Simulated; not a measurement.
# Charge state −1 of V_P (site 1) in CdP2 (Pna2_1), part 2 of 2

One charge state (−1) of a vacancy in CdP2 (Pna2_1), run in a cell of 24 host atoms with 1 P taken out.

Plane-wave PAW DFT, LDA; relaxation and single points of a defect supercell at fixed charge in a uniform background.

So far: Starting point; Relaxing the atoms, LDA.

### 3. Levels and charges at this geometry

Level of this step: plane-wave PAW DFT, LDA; single point of a charged defect supercell on the structure relaxed with LDA; PAW set soft_1.

This run also reports how far each state near the gap is spread, and the spin density at the nuclei.

Contents of qm1_M2.point/input.yaml:

```yaml
crystal:
  checkpoint: "../qm1_M2.relax.run"
  host: checkpoint
total_charge: -1
basis:
  ecutwfc: 420
  xc_grid: 2
hamiltonian:
  xc: lda
  pseudopotentials: { kind: paw, paw: { folder: soft_1 }, xc_functional: pbe }
kpoints:
  mp_grid: { grid: [2, 2, 2], shift: [0.5, 0.5, 0.5] }
magnetization:
  spin_polarized: true
  initial_magnetization: 2
  spin_locking: { lock_magnetization: hard }
scf:
  occupations: { method: fixed }
  max_iter: 80
output:
  forces: true
  eigenvalues: true
  charged_corrections:
    epsilon: [9.62, 10.11, 10.42]
    static_epsilon: [11.36, 12.08, 11.43]
    defect_position: [0.416733, 0.680085, 0.313739]
  eigenstates: { localisation: true }
  populations: true
  efg: {}
checkpoint:
  write: "../qm1_M2.point.run"
  compress: false
  write_wavefunctions: false
  write_every: 100000
```

Run with:

```sh
$ dft run input.yaml --threads 8 --pin off --max-ram 15073MiB --backend cpu --events-out ev --progress --plain --runs-dir out
```

Numbers of over 12 decimals in the logs are rounded to 6 here.

What it wrote:

```text
[...]
crystal.checkpoint: the structure is that of <dir>, a `relax` run, at its step 11: its result, under lda at a charge of -1 e; 23 atoms read, 0 with a starting moment; no density is read with it (checkpoint.read); crystal.structure_sha256 for this input is
Cd: output.efg is read without spin–orbit coupling, which moves field gradients at and beside such atoms by some per cent and up to a factor of two; PAW files take it under magnetization.noncollinear and magnetization.spin_orbit
[...]
Crystal: 23 atoms, lattice volume = 531.409 Å³
Basis set: ecut = 420 eV, 10433 PW (Γ), exchange–correlation on 100×150×150 points (8 copies of the dense FFT grid, shifted against one another)
Bands: 143, of which v1, the nominal top of the filled ones, is band 118 counted from 1 (117 counted from 0)
Symmetry: 1 space group operations
[...]
k-points: 4 of 8 (time reversal used)
[...]
Starting moments: Σ|m| = 2 μB on 23 of 23 sites
[...]
SCF iter   1: F=—  HF=-75833.052645 eV  |F-HF|=—  |Δ(HF+E_count)|=         —  Δρ=2.97e-2 (↑2.97e-2 ↓2.57e-2)  dr2=2.63e1  dr2_m=6.65e-2  M=2.000 μB ∫|m|=2.000 μB  β_m=0.30  ethr=3.10e-3  ⟨swp⟩=6.0  Hψ=4256  notcnv=0  defer=167
[...]
SCF iter  10: F=-75824.980477 eV  HF=-75824.980477 eV  |F-HF|=3.75e-9  |Δ(HF+E_count)|=   3.77e-9  Δρ=9.74e-7 (↑9.74e-7 ↓9.62e-7)  dr2=4.29e-8  dr2_m=2.66e-11  M=2.000 μB ∫|m|=2.004 μB  ethr=4.24e-11  ⟨swp⟩=19.0  Hψ=7298  notcnv=0
SCF 1 converged in 10 iterations: F = -75824.980477 eV  dr2 = 4.29e-8
[...]
SCF converged after 10 iterations
[...]
Magnetization: 2.0000 μB (119.0000 up, 117.0000 down)
Absolute magnetization: 2.0059 μB (∫|ρ↑−ρ↓|, with the PAW one-centre terms)
[...]
Per-site moments (μB) at R_I (Å): [(0.015711, 1.022624), (0.00768325, 1.043624), (0.014077, 1.032268), [... 20 left out ...]
Free energy (F): -75824.980477 eV
[...]
Internal energy: -75824.980477 eV  (E = F + TS)
E sigma→0 (E₀):  -75824.980477 eV
Fermi energy:    7.924895 (↑ 8.333812, ↓ 7.202462) eV
[...]
--- Forces (eV/Å), atoms counted from 1 ---
  atom   1  Cd    -0.00625726    -0.00016799    -0.00377036
  atom   2  Cd     0.00017686    -0.00918530    -0.00342062
  atom   3  Cd     0.00506857    -0.00598188     0.00206457
  [... 1 atom left out ...]
  atom   5  Cd     0.00308788     0.01177317     0.00667792
  atom   6  Cd     0.01360687     0.00094853    -0.00739507
  atom   7  Cd    -0.00017232     0.00338914     0.00252516
  atom   8  Cd    -0.00814674    -0.00655329    -0.00532773
  [... 4 atoms left out ...]
  atom  13  P     -0.00308308    -0.00012182     0.00168666
  atom  14  P     -0.00643512     0.00150084    -0.01348627
  [... 1 atom left out ...]
  atom  16  P     -0.01097082    -0.00741277     0.01112501
  atom  17  P     -0.00398961     0.00113075     0.00293074
  atom  18  P     -0.00900714     0.00427388    -0.00510220
  [... 5 atoms left out ...]
  max |Σ_I F_I| component: 1.07e-5 eV/Å
--- PAW observables at the nuclei: V_zz in 10²¹ V/m², potentials from the cell's mean, atoms counted from 1 ---
  [... 4 lines on atoms farther from the defect left out ...]
  atom   3  Cd V_zz =    -7.645952   η = 0.6375   by run symmetry: allowed
            electrostatic potential = -7704.086860 V   contact ρ = 1088973.644870 e/Å³   contact ρ_s (e/Å³): all electrons +0.370326, valence +0.387703
  [... 2 lines on atoms farther from the defect left out ...]
  atom   5  Cd V_zz =    +5.085478   η = 0.8415   by run symmetry: allowed
[...]
atom   6  Cd V_zz =   +10.521003   η = 0.4333   by run symmetry: allowed
[...]
atom   7  Cd V_zz =    +6.189399   η = 0.3452   by run symmetry: allowed
[...]
atom   8  Cd V_zz =    -4.389517   η = 0.3271   by run symmetry: allowed
[...]
atom  13  P  V_zz =    -6.264543   η = 0.8943   by run symmetry: allowed
[...]
atom  14  P  V_zz =    -6.907310   η = 0.7471   by run symmetry: allowed
[...]
atom  16  P  V_zz =    -5.393742   η = 0.8372   by run symmetry: allowed
[...]
atom  17  P  V_zz =    -6.539789   η = 0.9266   by run symmetry: allowed
[...]
atom  18  P  V_zz =    -5.112964   η = 0.9717   by run symmetry: allowed
[...]
F Makov-Payne    = n/a  (the rows are of the electrons' constant alone; dft place-levels tells what screens the charge)
[...]
--- Band table (eV; the first three rows and the last of 8) ---
[...]
[... further k-points left out ...]
--- Löwdin populations: 23 sites ---
  site symbol       q [e]    m [muB]
     0     Cd     18.7988     0.0084
     1     Cd     18.8267     0.0071
     2     Cd     18.8371     0.0069
  [... 1 atom left out ...]
     4     Cd     18.8239     0.0143
     5     Cd     18.9791     0.1042
     6     Cd     19.0551     0.1213
     7     Cd     18.8086     0.0104
  [... 4 atoms left out ...]
    12      P      5.3701     0.1303
    13      P      5.4301     0.0948
  [... 1 atom left out ...]
    15      P      5.7517     0.3373
    16      P      5.4161     0.0762
    17      P      5.7691     0.3236
  [... 5 atoms left out ...]
  spilling = 0.012159 (of n_electrons = 236.000000)
```

It took 19 s on 8 threads of Arm Neoverse V2, shared host; peak memory 2.7 GiB; 2.4 min of CPU time.

Reading the cycles: dr2 is the Hartree energy of the density residual (eV), the measure of convergence; HF is the Harris–Foulkes estimate of the energy, which meets the free energy F at convergence.

From eigenstates.tsv, first k-point; energies on the run's zero. The participation number counts the atoms that a state is spread over, of 23; bands count from 0.

```
spin  band  energy (eV)  occupation  participation  largest share on  share
down   111        6.216        1.00           15.6               P22   0.11
down   112        6.375        1.00           19.3               P23   0.09
down   113        6.710        1.00           18.1               P11   0.10
down   114        6.872        1.00           18.3               P10   0.09
down   115        7.063        1.00           18.8               P17   0.10
down   116        7.202        1.00           15.7               P18   0.14
down   117        7.616        0.00           12.6               P18   0.18
down   118        8.526        0.00           13.2               Cd6   0.19
down   119        9.021        0.00           20.4               P23   0.08
down   120        9.193        0.00           20.1               Cd7   0.08
down   121        9.303        0.00           20.3               P17   0.08
  up   113        6.640        1.00           18.1               P11   0.09
  up   114        6.810        1.00           18.7               P10   0.09
  up   115        6.986        1.00           18.8               P15   0.09
  up   116        7.116        1.00           15.9               P18   0.14
  up   117        7.420        1.00           13.7               P18   0.17
  up   118        8.334        1.00           12.0               Cd6   0.20
  up   119        8.946        0.00           20.7               P23   0.07
  up   120        9.111        0.00           19.5               Cd7   0.09
  up   121        9.243        0.00           20.7               P17   0.07
  up   122        9.412        0.00           20.3               P11   0.07
  up   123        9.496        0.00           19.6               Cd2   0.09
```

Under LDA at the first k-point of a 2×2×2 shifted mesh, the highest filled state is spin up, spread over 12 of 23 atoms, and the lowest empty one, 0.72 eV below it, is spin down, spread over 13 of 23 atoms.

Valence electrons by atom (Löwdin), nearest atoms first, with the excess over far atoms of the same element, which can also hold differences between inequivalent host sites (the log counts sites from 0):

```
atom  distance from the centre (Å)  electrons  excess
 Cd7                          1.49     19.055   0.237
 P18                          2.10      5.769   0.324
 P16                          2.12      5.752   0.306
 Cd6                          2.46     18.979   0.161
 P13                          3.54      5.370  -0.075
 Cd5                          3.60     18.824   0.005
 P14                          3.65      5.430  -0.015
 P17                          3.74      5.416  -0.029
```

The largest moments in the atoms' spheres: P18 0.14, P16 0.14, Cd7 0.08, P13 0.06, Cd6 0.05, P9 0.05 μB.

Isotropic hyperfine couplings from the contact spin densities (Fermi contact term with core polarisation, no dipolar part), the largest:

```
atom  isotope  distance from the centre (Å)  contact spin density (e/Å³)  A (MHz)
 Cd7    111Cd                          1.49                         10.6   -748.0
 Cd6    111Cd                          2.46                         7.94   -560.5
 P18      31P                          2.10                         1.65    221.7
 P13      31P                          3.54                         1.29    173.3
 P16      31P                          2.12                        0.975    130.9
 P22      31P                          4.13                        0.795    106.7
 Cd5    111Cd                          3.60                         1.37    -96.8
 P21      31P                          4.04                        0.720     96.7
  P9      31P                          6.02                        0.522     70.0
 P14      31P                          3.65                        0.397     53.2
```

### 4. A series in cutoff

qm1_M2.s0/input.yaml, as its differences from qm1_M2.point/input.yaml of step 3:

```diff
@@ -5,3 +5,3 @@
 basis:
-  ecutwfc: 420
+  ecutwfc: 200
   xc_grid: 2
@@ -26,7 +26,4 @@
     defect_position: [0.416733, 0.680085, 0.313739]
-  eigenstates: { localisation: true }
-  populations: true
-  efg: {}
 checkpoint:
-  write: "../qm1_M2.point.run"
+  write: "../qm1_M2.s0.run"
   compress: false
```

Single points on the same structure, on Arm Neoverse V2, shared host:

```
setting  threads  energy less the last (eV)  largest force (eV/Å)  SCF cycles   time  peak memory (GiB)
    200        8                    70.8138                 0.172          10  5.7 s                1.1
    300        8                     0.9733                 0.029          10   11 s                1.8
    460        8                     0.0145                 0.018          10   20 s                3.1
    600        8                     0.0045                 0.018          10   29 s                4.3
    700        8                     0.0008                 0.018          10   34 s                5.3
    800        8                     0.0000                 0.018          10   42 s                6.4
```

From the caveats of place-levels on the LDA run of this state at a 2×2×2 shifted mesh, each cut to its opening words:

- charge −1 (2 μB): it parts from the run at its places by a charge that spreads by about 1.8 Å along one vector (1.2 Å or more is wide), by its potential at epsilon [9.62, 10.11, [...]
- charge −1 (2 μB): its moments are held at its close (magnetization.spin_locking), by a field of 0.362 eV a Bohr magneton, and its energy and levels are of the state that this [...]

### 5. Outcome

```
charge                                                                 : −1
total moment                                                           : 2.00 μB, locked in the input
energy over the lowest state of this charge, uncorrected               : 0.74 eV
energy gained in the first finished relaxation of this state as set up : 0.70 eV, from the randomly displaced start
largest displacement from the ideal sites                              : 1.06 Å
atoms nearest to the centre                                            : Cd 1.49, P 2.10, P 2.12, Cd 2.46, P 3.54, Cd 3.60, P 3.65 Å
correction by place-levels, image charge and alignment (LDA)           : 0.58 eV
highest filled state at the first k-point                              : spin up, spread over 12 of 23 atoms
lowest empty state at the first k-point                                : 0.72 eV below it, spin down, spread over 13 of 23 atoms
largest contact hyperfine coupling                                     : -748 MHz (111Cd, Cd7)
```

In words: At charge −1 the cell relaxes by 0.70 eV from its start (a figure that depends in part on that start) in its first finished relaxation; after the last one (LDA) atoms stand up to 1.06 Å from the ideal sites; at the first k-point the highest filled state is spread over 12 of 23 atoms and the lowest empty one lies 0.72 eV below it. place-levels (LDA) holds charge −1 at 0 μB (lowest) and 2 μB (0.77 eV over the lowest), and puts (0/−1) at 0.63 eV above the valence top, with a gap of 1.31 eV. Another run of this charge, with another spin or start, lies 0.74 eV lower under LDA at a 2×2×2 shifted mesh, so this is not the ground state. The energy fell by 0.705 eV from the randomly displaced start; against the sites as typed, Cd7 ends farthest off, by 1.06 Å, once the mean shift is taken out. Limits: the images are only 7.4 Å apart; LDA makes the gap too small and tends to spread out bound carriers; spin–orbit coupling, which can matter with heavy atoms, is left out.

[Logs are printed without paths, hosts, clocks, repeated set-up lines and the standing remarks that a program may print on its own settings, such as how far it seeks lower states.]

[Hosts, paths, dates, database ids (printed as entryN), source tags and the programs' standing remarks are cut or masked in the printed files.]

[A defect's name tells the site on which it was built; relaxed atoms can leave that site.]

[For some hosts the program warned that the k-mesh of the response run may be too coarse for force constants and the static dielectric constant; such warnings are not shown here.]
